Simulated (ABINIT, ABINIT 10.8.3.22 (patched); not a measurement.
# A GW run on LiHF2 (C2/m) in ABINIT, with inputs changed

A base run on LiHF2 (C2/m), then changed inputs.

Calculated with ABINIT 10.8.3.22 (patched build); PBEsol and many-body steps on it, plane waves.

**1. The starting structure**

It takes space group C2/m (No. 12, monoclinic). Conventional cell: a = 5.095 Å, b = 3.070 Å, c = 4.903 Å, α = 90.00°, β = 121.02°, γ = 90.00°. Nearest to Li lie 6 F at 2.00 to 2.04 Å. H has 2 F at 1.14 Å nearest. Nearest to F lie 1 H at 1.14 Å and 3 Li at 2.00 to 2.04 Å. Farther neighbours and most contacts between anions are not listed.

Coordinates:

```cif
data_structure
_symmetry_space_group_name_H-M 'P 1'
_symmetry_Int_Tables_number 1
_cell_length_a 2.9742
_cell_length_b 2.9742
_cell_length_c 4.9029
_cell_angle_alpha 116.197
_cell_angle_beta 116.197
_cell_angle_gamma 62.139
_cell_volume 32.86
loop_
_atom_site_label
_atom_site_type_symbol
_atom_site_fract_x
_atom_site_fract_y
_atom_site_fract_z
_atom_site_occupancy
Li1 Li 0.00000 0.00000 0.00000 1
H2 H 0.00000 0.00000 0.50000 1
F3 F 0.20980 0.20980 0.75070 1
F4 F 0.79020 0.79020 0.24930 1
```

The cell and positions are those that the Materials Project relaxed with its own functionals (PBE, PBE+U or r2SCAN), kept fixed.

**2. Screening, 4×4×2 mesh, 33 bands, screening to 122.5 eV**

This step: ABINIT 10.8.3.22 (patched build); RPA screening on PBEsol, plane waves, norm-conserving pseudopotentials.

The RPA dielectric matrix is built and inverted for each q.

Input file run.abi:

```
acell 3*1.0 Angstrom
rprim 
  2.547496000000 -1.534899000000 0.000000000000
  2.547496000000 1.534899000000 0.000000000000
  -2.526944000000 -0.000000000000 4.201520000000
ntypat 3
znucl 3 1 9
natom 4
typat 1 2 3 3
xred 
  0.000000000000 0.000000000000 0.000000000000
  0.000000000000 0.000000000000 0.500000000000
  0.209803000000 0.209803000000 0.750702000000
  0.790197000000 0.790197000000 0.249298000000
pp_dirpath "pseudos"
pseudos "Li.upf, H.upf, F.upf"
ecut 36
ngkpt 4 4 2
nshiftk 1
shiftk 0 0 0
kptopt 1
chksymbreak 0
istwfk *1
occopt 1
irdwfk 1
optdriver 3
nband 33
ecuteps 4.5
inclvkb 2
awtr 1
symchi 1
indata_prefix "in"
outdata_prefix "out"
tmpdata_prefix "tmp"
```

Command:

```sh
$ abinit run.abi > log
```

Output:

```text
.Version 10.8.3.22 of ABINIT. v10.8.2 released Aug 2026.

 Symmetries : space group C2/m (# 12); Bravais mC (1-face-center monocl.)
[... echo of the input left out ...]
== DATASET  1 ==================================================================
-   mpi_nproc: 1, omp_nthreads: -1 (-1 if OMP is not activated)

--- !DatasetInfo
iteration_state: {dtset: 1, }
dimensions: {natom: 4, nkpt: 14, mband: 33, nsppol: 1, nspinor: 1, nspden: 1, mpw: 2327, }
cutoff_energies: {ecut:  36.0, pawecutdg:  -1.0, }
electrons: {nelect:   1.80000000E+01, charge:   0.00000000E+00, occopt:   1.00000000E+00, tsmear:   1.00000000E-02, }

 SCREENING: Calculation of the susceptibility and dielectric matrices

 Based on a program developped by R.W. Godby, V. Olevano, G. Onida, and L. Reining.
 Incorporated in ABINIT by V. Olevano, G.-M. Rignanese, and M. Torrent.
.Using double precision arithmetic ; gwpc =  8

[... cell and pseudopotentials left out ...]
--------------------------------------------------------------------------------

 ==== K-mesh for the wavefunctions ====
 Number of points in the irreducible wedge :    14
[... list of points left out ...]
 Together with  4 symmetry operations and time-reversal symmetry
 yields    32 points in the full Brillouin Zone.

 ==== Q-mesh for the screening function ====
 Number of points in the irreducible wedge :    14
[... list of points left out ...]
 Together with  4 symmetry operations and time-reversal symmetry
 yields    32 points in the full Brillouin Zone.

 setmesh: FFT mesh size selected  =    20x   20x   30
          total number of points  =        12000

 vcoul_init : cutoff-mode = AUXILIARY_FUNCTION
 q-points for optical limit:   1
     1)      0.000010    0.000020    0.000030

- screening: taking advantage of time-reversal symmetry
- Maximum band index for partially occupied states nbvw = 9
- Remaining bands to be divided among processors   nbcw = 24
- Number of bands treated by each node ~24

 Number of electrons calculated from density =   18.0000; Expected =   18.0000
 average of density, n =  0.081179
 r_s =    1.4327
 omega_plasma =   27.4839 [eV]

 calculating chi0 at frequencies [eV] :
  1    0.000000E+00    0.000000E+00
  2    0.000000E+00    2.748392E+01

--------------------------------------------------------------------------------
  q-point number  1        q = ( 0.000000, 0.000000, 0.000000) [r.l.u.]
--------------------------------------------------------------------------------
[... chi0 elements left out ...]
 For q-point:  0.000010 0.000020 0.000030
  dielectric constant =   2.0545
  dielectric constant without local fields =   2.1514

  Average fulfillment of the sum rule on Im[epsilon] for q-point    1 :     33.03  [%]
[... wings left out ...]
  q-point number  2        q = ( 0.250000, 0.000000, 0.000000) [r.l.u.]
--------------------------------------------------------------------------------
[... chi0 elements left out ...]
  Average fulfillment of the sum rule on Im[epsilon] for q-point    2 :     46.47  [%]

 [... 12 further q-points ...]
```

It took 12 s on 1 MPI rank of Arm Neoverse V2, shared host; peak memory 0.18 GiB.

Numbers from this step:

```
ε∞ with local fields, on this mesh, along the program's q direction : 2.054
the same without local fields                                       : 2.151
plasma frequency                                                    : 27.48 eV
plane waves in the screening matrix                                 : 105
```

Local fields lower ε∞ by 5 %. On a Γ-centred mesh this coarse the value itself is usually too large, while a short band sum pulls it down.

**3. Base**

The self-energy is evaluated for the states that the input lists, and the levels follow from it, in one-shot runs by the linearised quasiparticle equation.

This step: G0W0 on PBEsol, plane waves, norm-conserving pseudopotentials.

Edit run.abi of step 2 so:

```diff
@@ -25,8 +25,17 @@
 irdwfk 1
-optdriver 3
+optdriver 4
 nband 33
+gwcalctyp 0
+ecutsigx 36
+symsigma 1
+nkptgw 2
+kptgw 
+  0.0000000000 0.0000000000 0.5000000000
+  0.0000000000 0.0000000000 0.0000000000
+bdgw 
+  8 11
+  8 11
 ecuteps 4.5
-inclvkb 2
-awtr 1
-symchi 1
+irdscr 1
+ppmodel 1
 indata_prefix "in"
```

Command:

```sh
$ abinit run.abi > log
```

Output:

```text
.Version 10.8.3.22 of ABINIT. v10.8.2 released Aug 2026.

 Symmetries : space group C2/m (# 12); Bravais mC (1-face-center monocl.)
[... echo of the input left out ...]
== DATASET  1 ==================================================================
-   mpi_nproc: 1, omp_nthreads: -1 (-1 if OMP is not activated)

--- !DatasetInfo
iteration_state: {dtset: 1, }
dimensions: {natom: 4, nkpt: 14, mband: 33, nsppol: 1, nspinor: 1, nspden: 1, mpw: 2327, }
cutoff_energies: {ecut:  36.0, pawecutdg:  -1.0, }
electrons: {nelect:   1.80000000E+01, charge:   0.00000000E+00, occopt:   1.00000000E+00, tsmear:   1.00000000E-02, }

 SIGMA: Calculation of the GW corrections

 Based on a program developped by R.W. Godby, V. Olevano, G. Onida, and L. Reining.
 Incorporated in ABINIT by V. Olevano, G.-M. Rignanese, and M. Torrent.
.Using double precision arithmetic ; gwpc =  8

[... cell and pseudopotentials left out ...]
--------------------------------------------------------------------------------

 ==== K-mesh for the wavefunctions ====
 Number of points in the irreducible wedge :    14
[... list of points left out ...]
 Together with  4 symmetry operations and time-reversal symmetry
 yields    32 points in the full Brillouin Zone.

 ==== Q-mesh for screening function ====
 Number of points in the irreducible wedge :    14
[... list of points left out ...]
 Together with  4 symmetry operations and time-reversal symmetry
 yields    32 points in the full Brillouin Zone.

 vcoul_init : cutoff-mode = AUXILIARY_FUNCTION
 q-points for optical limit:   1
     1)      0.000010    0.000020    0.000030
 setmesh: FFT mesh size selected  =    27x   27x   45
          total number of points  =        32805

 Number of electrons calculated from density =   18.0000; Expected =   18.0000
 average of density, n =  0.081179
 r_s =    1.4327
 omega_plasma =   27.4839 [eV]

 === KS Band Gaps ===
  >>>> For spin  1
   Minimum direct gap =   8.5313 [eV], located at k-point      :   0.0000  0.0000  0.0000
   Fundamental gap    =   8.4081 [eV], Top of valence bands at :   0.0000  0.0000  0.5000
                                       Bottom of conduction at :   0.0000  0.0000  0.0000
 SIGMA fundamental parameters:
 PLASMON POLE MODEL  1
 number of plane-waves for SigmaX                 2327
 number of plane-waves for SigmaC and W            105
 number of plane-waves for wavefunctions          2327
 number of bands                                    33
 number of independent spin polarizations            1
 number of spinorial components                      1
 number of k-points in IBZ                          14
 number of q-points in IBZ                          14
 number of symmetry operations                       4
 number of k-points in BZ                           32
 number of q-points in BZ                           32
 number of frequencies for dSigma/dE                 9
 frequency step for dSigma/dE [eV]                0.25
 number of omega for Sigma on real axis              0
 max omega for Sigma on real axis  [eV]           0.00
 zcut for avoiding poles [eV]                     0.10

 EPSILON^-1 parameters (SCR file):
 dimension of the eps^-1 matrix on file            105
 dimension of the eps^-1 matrix used               105
 number of plane-waves for wavefunctions          2327
 number of bands                                    33
 number of q-points in IBZ                          14
 number of frequencies                               2
 number of real frequencies                          1
 number of imag frequencies                          1

 matrix elements of self-energy operator (all in [eV])

 Perturbative Calculation

--- !SelfEnergy_ee
iteration_state: {dtset: 1, }
kpoint     : [   0.000,    0.000,    0.500, ]
spin       : 1
KS_gap     :    9.591
QP_gap     :   14.043
Delta_QP_KS:    4.452
data: !SigmaeeData |
     Band     E0 <VxcDFT>   SigX SigC(E0)      Z dSigC/dE  Sig(E)    E-E0       E
        8  -2.711 -22.449 -30.373   4.952   0.832  -0.202 -24.922  -2.472  -5.184
        9  -2.601 -22.716 -30.636   4.979   0.832  -0.203 -25.162  -2.446  -5.046
       10   6.990 -10.436  -5.691  -2.507   0.897  -0.115  -8.429   2.007   8.997
       11   9.683 -11.936  -6.668  -2.669   0.890  -0.123  -9.622   2.314  11.997

--- !SelfEnergy_ee
iteration_state: {dtset: 1, }
kpoint     : [   0.000,    0.000,    0.000, ]
spin       : 1
KS_gap     :    8.531
QP_gap     :   12.587
Delta_QP_KS:    4.056
data: !SigmaeeData |
     Band     E0 <VxcDFT>   SigX SigC(E0)      Z dSigC/dE  Sig(E)    E-E0       E
        8  -2.809 -22.503 -30.483   4.979   0.831  -0.203 -24.997  -2.494  -5.303
        9  -2.724 -23.300 -30.563   4.668   0.836  -0.197 -25.469  -2.169  -4.892
       10   5.807 -10.780  -6.129  -2.550   0.898  -0.113  -8.893   1.887   7.695
       11  10.146  -8.563  -3.435  -2.800   0.903  -0.108  -6.462   2.101  12.247

== END DATASET(S) ==============================================================
================================================================================

 -outvars: echo values of variables after computation  --------
           etotal      0.0000000000E+00
            nband          33
             nkpt          14
          spgroup          12
 [... the other variables as echoed above ...]

 Calculation completed.
```

Elapsed: 3.7 s, on 1 MPI rank; peak memory 0.19 GiB.

Numbers from this step:

| Item | Value |
| --- | --- |
| G0W0 gap on the points computed | 12.59 eV |
| starting gap on the mesh | 8.408 eV |
| k of the valence top | 0, 0, 0 |
| k of the conduction bottom | 0, 0, 0 |
| Z at the valence top | 0.836 |
| Z at the conduction bottom | 0.898 |
| least direct G0W0 gap on the computed points | 12.59 eV |

The gap on the mesh goes from 8.41 eV to 12.59 eV, a correction of +4.18 eV.

**4. Coulomb singularity**

Edit run.abi of step 3 so:

```diff
@@ -40,2 +40,3 @@
 ppmodel 1
+gw_icutcoul 0
 indata_prefix "in"
```

Command:

```sh
$ abinit run.abi > log
```

Output:

```text
.Version 10.8.3.22 of ABINIT. v10.8.2 released Aug 2026.

 Symmetries : space group C2/m (# 12); Bravais mC (1-face-center monocl.)
[... echo of the input left out ...]
== DATASET  1 ==================================================================
-   mpi_nproc: 1, omp_nthreads: -1 (-1 if OMP is not activated)

--- !DatasetInfo
iteration_state: {dtset: 1, }
dimensions: {natom: 4, nkpt: 14, mband: 33, nsppol: 1, nspinor: 1, nspden: 1, mpw: 2327, }
cutoff_energies: {ecut:  36.0, pawecutdg:  -1.0, }
electrons: {nelect:   1.80000000E+01, charge:   0.00000000E+00, occopt:   1.00000000E+00, tsmear:   1.00000000E-02, }

 SIGMA: Calculation of the GW corrections

 Based on a program developped by R.W. Godby, V. Olevano, G. Onida, and L. Reining.
 Incorporated in ABINIT by V. Olevano, G.-M. Rignanese, and M. Torrent.
.Using double precision arithmetic ; gwpc =  8

[... cell and pseudopotentials left out ...]
--------------------------------------------------------------------------------

 ==== K-mesh for the wavefunctions ====
 Number of points in the irreducible wedge :    14
[... list of points left out ...]
 Together with  4 symmetry operations and time-reversal symmetry
 yields    32 points in the full Brillouin Zone.

 ==== Q-mesh for screening function ====
 Number of points in the irreducible wedge :    14
[... list of points left out ...]
 Together with  4 symmetry operations and time-reversal symmetry
 yields    32 points in the full Brillouin Zone.

 === Spherical cutoff ===

  Cutoff radius .........    11.9205 [Bohr]
  Volume of the sphere ..    7095.39 [Bohr^3]
 q-points for optical limit:   1
     1)      0.000010    0.000020    0.000030
 setmesh: FFT mesh size selected  =    27x   27x   45
          total number of points  =        32805

[...]
number of omega for Sigma on real axis              0
 max omega for Sigma on real axis  [eV]           0.00
 zcut for avoiding poles [eV]                     0.10

 EPSILON^-1 parameters (SCR file):
 dimension of the eps^-1 matrix on file            105
 dimension of the eps^-1 matrix used               105
 number of plane-waves for wavefunctions          2327
 number of bands                                    33
 number of q-points in IBZ                          14
 number of frequencies                               2
 number of real frequencies                          1
 number of imag frequencies                          1

 matrix elements of self-energy operator (all in [eV])

 Perturbative Calculation

--- !SelfEnergy_ee
iteration_state: {dtset: 1, }
kpoint     : [   0.000,    0.000,    0.500, ]
spin       : 1
KS_gap     :    9.591
QP_gap     :   14.369
Delta_QP_KS:    4.778
data: !SigmaeeData |
     Band     E0 <VxcDFT>   SigX SigC(E0)      Z dSigC/dE  Sig(E)    E-E0       E
        8  -2.711 -22.449 -30.623   4.694   0.840  -0.191 -25.371  -2.922  -5.633
        9  -2.601 -22.716 -30.900   4.725   0.839  -0.191 -25.619  -2.903  -5.504
       10   6.990 -10.436  -5.722  -2.624   0.897  -0.115  -8.561   1.874   8.865
[...]
--- !SelfEnergy_ee
iteration_state: {dtset: 1, }
kpoint     : [   0.000,    0.000,    0.000, ]
spin       : 1
KS_gap     :    8.531
QP_gap     :   12.879
Delta_QP_KS:    4.347
data: !SigmaeeData |
     Band     E0 <VxcDFT>   SigX SigC(E0)      Z dSigC/dE  Sig(E)    E-E0       E
[...]
10   5.807 -10.780  -6.178  -2.648   0.898  -0.114  -9.025   1.755   7.562
       11  10.146  -8.563  -3.460  -2.889   0.901  -0.110  -6.568   1.995  12.142

== END DATASET(S) ==============================================================
================================================================================

 -outvars: echo values of variables after computation  --------
           etotal      0.0000000000E+00
            nband          33
             nkpt          14
          spgroup          12
 [... the other variables as echoed above ...]

 Calculation completed.
```

The job ended after 3.6 s (1 MPI rank; peak memory 0.19 GiB).

This step gave:

```
G0W0 gap on the points computed              : 12.88 eV
starting gap on the mesh                     : 8.408 eV
k of the valence top                         : 0, 0, 0
k of the conduction bottom                   : 0, 0, 0
Z at the valence top                         : 0.843
Z at the conduction bottom                   : 0.898
least direct G0W0 gap on the computed points : 12.88 eV
```

Against G0W0 in ABINIT (4×4×2 mesh, 33 bands, screening to 122.5 eV, Godby-Needs plasmon pole), the gap moves by +0.291 eV.

**5. The runs together**

Times are wall times on 1 MPI rank of Arm Neoverse V2, shared host, good to a factor of about two. A run's time includes the screening step that it read.

| run | mesh | bands | screening cutoff (eV) | DFT gap (eV) | gap on the mesh (eV) | direct (eV) | ε∞ used | time |
| --- | --- | --- | --- | --- | --- | --- | --- | --- |
| base | 4×4×2 | 33 | 122.5 | 8.408 | 12.587 | 12.587 | 2.05 | 16 s |
| Coulomb singularity | 4×4×2 | 33 | 122.5 | 8.408 | 12.878 | 12.878 | 2.05 | 15 s |

**6. Outcome**

* base: 12.587 eV
* Coulomb singularity: 12.878 eV
* known limits: not at the basis limit; coarse k mesh

In words: Coulomb singularity: +0.291 eV against base (keys changed: gw_icutcoul). Bands and cutoff are finite, so the gap is not at the basis limit. The miss can reach some tenths of an eV and take either sign; the mesh is an error of its own. In the G0W0 runs levels were corrected at 2 k points alone, so a gap called «on the mesh» is the least over those, and an edge elsewhere would be missed. The 4×4×2 mesh is coarse for this cell, which bears on the long-range parts of exchange and screening.

[Paths, hosts, dates, memory and timing lines, banners, echoed tables and standing remarks are left out of the program output.]

[Logs are printed without paths, hosts, clocks, repeated set-up lines and the standing remarks that a program may print on its own settings, such as how far it seeks lower states.]

[Runs of the session that timed out or met a known fault of the program may be left out.]

[Hosts, paths, dates, database ids (printed as entryN), source tags and the programs' standing remarks are cut or masked in the printed files.]

[G0W0 gaps are taken among the corrected bands and points alone; a level outside them can change the order at an edge.]

[Where the unnamed code stands beside ABINIT at settings called matched, ABINIT's density can come from a denser mesh and the files from another edition; pairs whose starting gaps differed by over 0.03 eV were left out, so agreement reads better than it is.]
